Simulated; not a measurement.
# Charge state 0 of V_Li (site 2) in Li3As (P6_3/mmc), part 2 of 2

Aim: the structure, spin and electronic states of V_Li (site 2) in Li3As (P6_3/mmc) with charge 0. The model is a cell of 72 host atoms with 1 Li taken out.

Plane-wave PAW DFT, PBEsol and LDA; relaxation and single points of a defect supercell.

So far: The starting structure; Relaxing the atoms, PBEsol.

## Step 3: Single point on the relaxed structure

Level of this step: plane-wave PAW DFT, PBEsol; single point of a neutral defect supercell on the structure relaxed with PBEsol.

The relaxed structure is kept and the sampling changed to a 2×2×2 shifted mesh. This run also reports how far each state near the gap is spread, and the spin density at the nuclei.

The sampling is now a 2×2×2 shifted mesh.

Contents of q0_M1.point/input.yaml:

```yaml
crystal:
  checkpoint: "../q0_M1.relax_smeared.run"
  host: checkpoint
basis:
  ecutwfc: 420
  xc_grid: 2
hamiltonian:
  xc: pbesol
kpoints:
  mp_grid: { grid: [2, 2, 2], shift: [0.5, 0.5, 0.5] }
magnetization:
  spin_polarized: true
  initial_magnetization: 1
  spin_locking: { lock_magnetization: hard }
scf:
  occupations: { method: fermi_dirac, width: 0.01 }
  max_iter: 100
output:
  forces: true
  eigenvalues: true
  charged_corrections:
    epsilon: [7.53, 7.53, 7.64]
    static_epsilon: [12.05, 12.05, 12.19]
    defect_position: [0.666667, 0.666667, 0.75]
  eigenstates: { localisation: true }
  populations: true
  efg: {}
checkpoint:
  read: "../q0_M1.relax_smeared.run"
  write: "../q0_M1.point.run"
  compress: false
  write_wavefunctions: false
  write_every: 100000
```

Started as:

```bash
> dft run input.yaml --threads 4 --pin off --max-ram 6594MiB --backend cpu --events-out ev --progress --plain --runs-dir out
```

Numbers of over 12 decimals in the logs are rounded to 6 here.

The program printed:

```text
[...]
crystal.checkpoint: the structure is that of <dir>, a `relax` run, at its step 4: its result, under pbesol at a charge of 0 e; 71 atoms read, 0 with a starting moment; crystal.structure_sha256 for this input is
[...]
Crystal: 71 atoms, lattice volume = 1128.987 Å³
Basis set: ecut = 420 eV, 22093 PW (Γ), exchange–correlation on 180×180×108 points (8 copies of the dense FFT grid, shifted against one another)
Bands: 286, of which v1, the nominal top of the filled ones, is band 215 counted from 1 (214 counted from 0)
Symmetry: 1 space group operations
[...]
k-points: 4 of 8 (time reversal used)
[...]
Stability of the state it starts from, as read at its close in the collinear treatment: not read negative (Ritz values of 1 − χ₀K, real part plus size of imaginary part, from 1.0 to 1.1, by its mixing steps under no symmetry); [...]
Starting moments: Σ|m| = 1 μB on 71 of 71 sites; this step starts from the density that it was given
[...]
SCF iter   1: F=—  HF=-97442.926493 eV  |F-HF|=—  |Δ(HF+E_count)|=         —  Δρ=1.47e-3 (↑1.47e-3 ↓1.42e-3)  dr2=2.38e-1  dr2_m=1.72e-4  M=1.000 μB ∫|m|=1.059 μB  β_m=0.30  ethr=5.40e-5  ⟨swp⟩=10.6  Hψ=17447  notcnv=0  defer=7
[...]
spin=Collinear: Resta preconditioning applied to the charge; magnetization (m = ρ↑ − ρ↓) channel mixes plain (no charge-response kernel on spin).
SCF iter   2: F=—  HF=-97442.887360 eV  |F-HF|=—  |Δ(HF+E_count)|=   3.91e-2  Δρ=9.84e-4 (↑9.84e-4 ↓9.54e-4)  dr2=1.04e-1  dr2_m=9.04e-5  M=1.000 μB ∫|m|=1.058 μB  β_m=0.58  ethr=5.40e-5  ⟨swp⟩=1.8  Hψ=2690  notcnv=0  defer=224
[...]
SCF iter  10: F=-97442.863081 eV  HF=-97442.863081 eV  |F-HF|=1.21e-9  |Δ(HF+E_count)|=  5.09e-10  Δρ=1.18e-7 (↑9.05e-8 ↓1.18e-7)  dr2=1.18e-9  dr2_m=8.45e-12  M=1.000 μB ∫|m|=1.054 μB  ethr=1.38e-12  ⟨swp⟩=1.0  Hψ=5567  notcnv=0
SCF 1 converged in 10 iterations: F = -97442.863081 eV  dr2 = 1.18e-9
[...]
SCF converged after 10 iterations
[...]
an eigenvalue changed by more than its tolerance at an iteration that met the thresholds in force, so the SCF went on 2 times: the last check was not made
the last check of whether an eigenvalue changes by more than its tolerance under the output density was not made (no_room)
Magnetization: 1.0000 μB (215.0000 up, 214.0000 down)
Absolute magnetization: 1.0473 μB (∫|ρ↑−ρ↓|, with the PAW one-centre terms)
[...]
Per-site moments (μB) at R_I (Å): [(0.00262489, 1.025958), (0.00413636, 1.021177), (0.000358085, 1.058530), [... 68 left out ...]
Free energy (F): -97442.863081 eV
[...]
Internal energy: -97442.857854 eV  (E = F + TS)
E sigma→0 (E₀):  -97442.860468 eV
Entropy (-TS):   -0.005227 eV (-0.074 meV/atom)
Fermi energy:    4.172077 (↑ 4.961650, ↓ 4.095989) eV
[...]
--- Forces (eV/Å), atoms counted from 1 ---
  atom   1  Li     0.00304508    -0.02175938     0.00104618
  atom   2  Li     0.00889862     0.00016214     0.00205863
  [... 32 atoms left out ...]
  atom  35  Li    -0.04224354    -0.02168317    -0.03321907
  [... 2 atoms left out ...]
  atom  38  Li    -0.04092808    -0.02009206     0.03116452
  [... 1 atom left out ...]
  atom  40  As     0.01498997     0.10499624     0.00716706
  [... 7 atoms left out ...]
  atom  48  As     0.08720905    -0.05339863    -0.00511399
  [... 10 atoms left out ...]
  atom  59  Li     0.03236517    -0.02013792    -0.02935065
  [... 2 atoms left out ...]
  atom  62  Li     0.03204118    -0.01883748     0.02733921
  [... 3 atoms left out ...]
  atom  66  Li    -0.00468064     0.03901633    -0.03284501
  [... 1 atom left out ...]
  atom  68  Li     0.00204092    -0.00081932     0.00048564
  atom  69  Li    -0.00669504     0.04751893     0.03210325
  [... 1 atom left out ...]
  atom  71  As    -0.08326363    -0.06471132    -0.00281420
  max |Σ_I F_I| component: 1.67e-6 eV/Å
--- PAW observables at the nuclei: V_zz in 10²¹ V/m², potentials from the cell's mean, atoms counted from 1 ---
  [... 68 lines on atoms farther from the defect left out ...]
  atom  35  Li V_zz =    +0.098089   η = 0.2516   by run symmetry: allowed
            electrostatic potential = -165.216621 V   contact ρ = 93.031804 e/Å³   contact ρ_s (e/Å³): all electrons -0.001776, valence -0.001729
  [... 4 lines on atoms farther from the defect left out ...]
  atom  38  Li V_zz =    +0.099257   η = 0.2555   by run symmetry: allowed
[...]
atom  40  As V_zz =    -2.747757   η = 0.2881   by run symmetry: allowed
[...]
atom  48  As V_zz =    -2.458853   η = 0.0877   by run symmetry: allowed
[...]
atom  59  Li V_zz =    +0.092823   η = 0.3134   by run symmetry: allowed
[...]
atom  62  Li V_zz =    +0.096544   η = 0.3009   by run symmetry: allowed
[...]
atom  66  Li V_zz =    +0.087661   η = 0.3209   by run symmetry: allowed
[...]
atom  68  Li V_zz =    -0.070562   η = 0.2207   by run symmetry: allowed
[...]
atom  69  Li V_zz =    +0.105463   η = 0.2244   by run symmetry: allowed
[...]
atom  71  As V_zz =    -2.799108   η = 0.3234   by run symmetry: allowed
[...]
--- Band table (eV; the first three rows and the last of 8) ---
[...]
[... further k-points left out ...]
--- Löwdin populations: 71 sites ---
  site symbol       q [e]    m [muB]
     0     Li      2.4039    -0.0004
     1     Li      2.4059    -0.0008
  [... 32 atoms left out ...]
    34     Li      2.3991    -0.0009
  [... 2 atoms left out ...]
    37     Li      2.3995    -0.0009
  [... 1 atom left out ...]
    39     As     16.4865     0.1032
  [... 7 atoms left out ...]
    47     As     16.4880     0.0993
  [... 10 atoms left out ...]
    58     Li      2.3991    -0.0012
  [... 2 atoms left out ...]
    61     Li      2.3995    -0.0012
  [... 3 atoms left out ...]
    65     Li      2.3993    -0.0009
  [... 1 atom left out ...]
    67     Li      2.4081    -0.0009
    68     Li      2.3994    -0.0009
  [... 1 atom left out ...]
    70     As     16.4859     0.1042
  spilling = 0.010192 (of n_electrons = 429.000000)
```

Run time: 4.9 min. Hardware: 4 threads of Arm Neoverse V2, shared host; peak memory 6 GiB; 19 min of CPU time.

Under PBEsol at a 2×2×2 shifted mesh the largest force component on this structure is 0.10 eV/Å, so it isn't at rest in these settings.

From eigenstates.tsv, first k-point; energies on the run's zero. The participation number counts the atoms that a state is spread over, of 71; bands count from 0.

```tsv
spin	band	energy (eV)	occupation	participation	largest share on	share
down	208	3.449	1.00	38.6	As7	0.06
down	209	3.470	1.00	33.7	As71	0.08
down	210	3.575	1.00	40.9	As40	0.06
down	211	3.756	1.00	37.0	As8	0.05
down	212	3.801	1.00	36.6	As7	0.06
down	213	3.908	1.00	32.6	As48	0.07
down	214	4.109	0.22	31.0	As48	0.09
down	215	5.884	0.00	64.0	Li2	0.03
down	216	6.013	0.00	52.7	Li9	0.04
down	217	6.033	0.00	55.2	Li25	0.04
down	218	6.106	0.00	41.8	Li33	0.05
up	209	3.435	1.00	33.9	As71	0.08
up	210	3.537	1.00	42.0	As40	0.05
up	211	3.718	1.00	37.3	As8	0.05
up	212	3.760	1.00	36.6	As7	0.06
up	213	3.859	1.00	32.8	As48	0.07
up	214	4.056	1.00	33.8	As48	0.08
up	215	5.877	0.00	64.0	Li2	0.03
up	216	6.007	0.00	53.1	Li9	0.04
up	217	6.027	0.00	55.7	Li25	0.04
up	218	6.099	0.00	41.7	Li33	0.05
up	219	6.454	0.00	52.9	Li17	0.04
```

Löwdin populations of the atoms near the centre, and their excess over far atoms of the same element, which can also hold differences between inequivalent host sites (the log counts sites from 0):

```tsv
atom	distance from the centre (Å)	electrons	excess
Li69	2.54	2.399	-0.006
As40	2.54	16.487	-0.025
As71	2.54	16.486	-0.026
As48	2.54	16.488	-0.024
Li38	2.55	2.400	-0.006
Li35	2.55	2.399	-0.006
Li62	2.56	2.399	-0.006
Li59	2.57	2.399	-0.006
```

The largest moments in the atoms' spheres: As71 0.04, As40 0.04, As48 0.04, As24 0.03, As32 0.03, As8 0.03 μB.

Contact couplings A = (2/3) μ0 ge μB gN μN ρs / (2S h), for each element's most abundant magnetic isotope:

```tsv
atom	isotope	distance from the centre (Å)	contact spin density (e/Å³)	A (MHz)
As48	75As	2.54	-0.0118	-1.3
As8	75As	6.61	0.00967	1.1
Li46	7Li	5.15	-0.00393	-1.0
Li43	7Li	5.14	-0.00392	-1.0
As40	75As	2.54	0.00872	1.0
Li62	7Li	2.56	-0.00380	-1.0
Li59	7Li	2.57	-0.00378	-1.0
As71	75As	2.54	0.00847	1.0
As64	75As	5.02	-0.00810	-0.9
Li19	7Li	5.15	-0.00351	-0.9
```

## Step 4: Single point, LDA

LDA on the same structure is run to see how far the result rests on the functional, though not on the errors that semilocal functionals share; the sampling changes too, to the zone centre alone, so differences hold both changes.

The sampling is now the zone centre alone.

Contents of q0_M1.lda/input.yaml:

```yaml
crystal:
  checkpoint: "../q0_M1.relax_smeared.run"
  host: checkpoint
basis:
  ecutwfc: 420
  xc_grid: 2
hamiltonian:
  xc: lda
kpoints:
  mp_grid: { grid: [1, 1, 1] }
magnetization:
  spin_polarized: true
  initial_magnetization: 1
  spin_locking: { lock_magnetization: hard }
scf:
  occupations: { method: fermi_dirac, width: 0.01 }
  max_iter: 100
output:
  forces: true
  eigenvalues: true
  charged_corrections:
    epsilon: [7.53, 7.53, 7.64]
    static_epsilon: [12.05, 12.05, 12.19]
    defect_position: [0.666667, 0.666667, 0.75]
checkpoint:
  write: "../q0_M1.lda.run"
  compress: false
  write_wavefunctions: false
  write_every: 100000
```

The program printed:

```text
[...]
Crystal: 71 atoms, lattice volume = 1128.987 Å³
Basis set: ecut = 420 eV, 22093 PW (Γ), exchange–correlation on 180×180×108 points (8 copies of the dense FFT grid, shifted against one another)
Bands: 286, of which v1, the nominal top of the filled ones, is band 215 counted from 1 (214 counted from 0)
Symmetry: 1 space group operations
[...]
k-points: 1
[...]
Starting moments: Σ|m| = 1 μB on 71 of 71 sites
[...]
SCF iter  13: F=-96662.267951 eV  HF=-96662.267951 eV  |F-HF|=5.03e-8  |Δ(HF+E_count)|=   6.77e-8  Δρ=5.12e-7 (↑5.06e-7 ↓5.12e-7)  dr2=4.88e-8  dr2_m=3.35e-11  M=1.000 μB ∫|m|=1.048 μB  ethr=2.33e-11  ⟨swp⟩=17.0  Hψ=3210  notcnv=0
SCF 1 converged in 13 iterations: F = -96662.267951 eV  dr2 = 4.88e-8
[...]
SCF converged after 13 iterations
[...]
--- Forces (eV/Å), atoms counted from 1 ---
  atom   1  Li     0.00269525    -0.00173938     0.00058875
  atom   2  Li     0.00612638    -0.00438972    -0.00007491
  [... 32 atoms left out ...]
  atom  35  Li     0.00633446     0.00222455     0.00239841
  [... 2 atoms left out ...]
  atom  38  Li     0.00632095     0.00502869    -0.00409561
  [... 1 atom left out ...]
  atom  40  As    -0.00070301    -0.03845263     0.00208560
  [... 7 atoms left out ...]
  atom  48  As    -0.03341384     0.01773227     0.00082813
  [... 10 atoms left out ...]
  atom  59  Li    -0.00600231     0.00207041     0.00115035
  [... 2 atoms left out ...]
  atom  62  Li    -0.00633619     0.00483882    -0.00247927
  [... 3 atoms left out ...]
  atom  66  Li    -0.00108745    -0.00416774     0.00195139
  [... 1 atom left out ...]
  atom  68  Li     0.00626536     0.00390191     0.01101834
  atom  69  Li    -0.00295476    -0.00879987     0.00001980
  [... 1 atom left out ...]
  atom  71  As     0.03353711     0.02246002     0.00225774
  max |Σ_I F_I| component: 1.09e-5 eV/Å
--- Band table (eV) ---
[...]
[key lines of the parts left out:]
Magnetization: 1.0000 μB (215.0000 up, 214.0000 down)
Free energy (F): -96662.267951 eV
Fermi energy:    4.358067 (↑ 4.566787, ↓ 4.357629) eV
```

Wall time 25 s (4 threads); peak memory 2 GiB.

Under LDA at the zone centre alone the largest force component on this structure is 0.04 eV/Å. Filled and empty levels lie 0.00 eV apart, against 0.01 eV under PBEsol at the same k-points.

The atoms' spheres hold 0.53 of the 1 μB, none over 0.04 μB.

From the caveats of place-levels on the PBEsol run of this state at a 2×2×2 shifted mesh, each cut to its opening words:

- charge 0 (1 μB): its moments are held at its close (magnetization.spin_locking), by a field of 0.070 eV a Bohr magneton, and its energy and levels are of the state that this [...]

## Step 5: Outcome

```
charge                                                                 : 0
total moment                                                           : 1.00 μB, locked in the input
energy gained in the first finished relaxation of this state as set up : 0.34 eV, from the randomly displaced start
largest displacement from the ideal sites (PBEsol)                     : 0.29 Å
atoms nearest to the centre (PBEsol)                                   : Li 2.54, As 2.54, As 2.54, As 2.54, Li 2.55, Li 2.55, Li 2.56, Li 2.57, Li 2.58 Å
states at the filling edge                                             : filled in part
```

In words: At charge 0 the cell relaxes by 0.34 eV from its start (a figure that depends in part on that start) in its first finished relaxation; after the last one (PBEsol) atoms stand up to 0.29 Å from the ideal sites. place-levels (PBEsol) holds charge 0 at 1 μB, and puts (+1/0) at 0.00 eV (with band filling) and (0/−1) at 0.17 eV above the valence top, with a gap of 0.55 eV. The energy fell by 0.335 eV from the randomly displaced start; against the sites as typed, Li69 ends farthest off, by 0.29 Å, once the mean shift is taken out. Under PBEsol at a 2×2×2 shifted mesh the largest force component on this structure is 0.10 eV/Å, so it isn't at rest in these settings. Under PBEsol at a 2×2×2 shifted mesh, some levels at the filling edge are filled in part, under a smearing of 0.01 eV. Under PBEsol the spin or a carrier reads as spread out; as far as it is, those hyperfine couplings shrink as the cell grows and aren't those of a centre alone. Fixed occupations did not converge here, and a width of 0.01 eV did. Keep in mind: the images are only 7.7 Å apart; PBEsol makes the gap too small and tends to spread out bound carriers; force components of up to 0.10 eV/Å remain in a run at the final settings.

[Logs are printed without paths, hosts, clocks, repeated set-up lines and the standing remarks that a program may print on its own settings, such as how far it seeks lower states.]

[Hosts, paths, dates, database ids (printed as entryN), source tags and the programs' standing remarks are cut or masked in the printed files.]

[A defect's name tells the site on which it was built; relaxed atoms can leave that site.]

[For some hosts the program warned that the k-mesh of the response run may be too coarse for force constants and the static dielectric constant; such warnings are not shown here.]
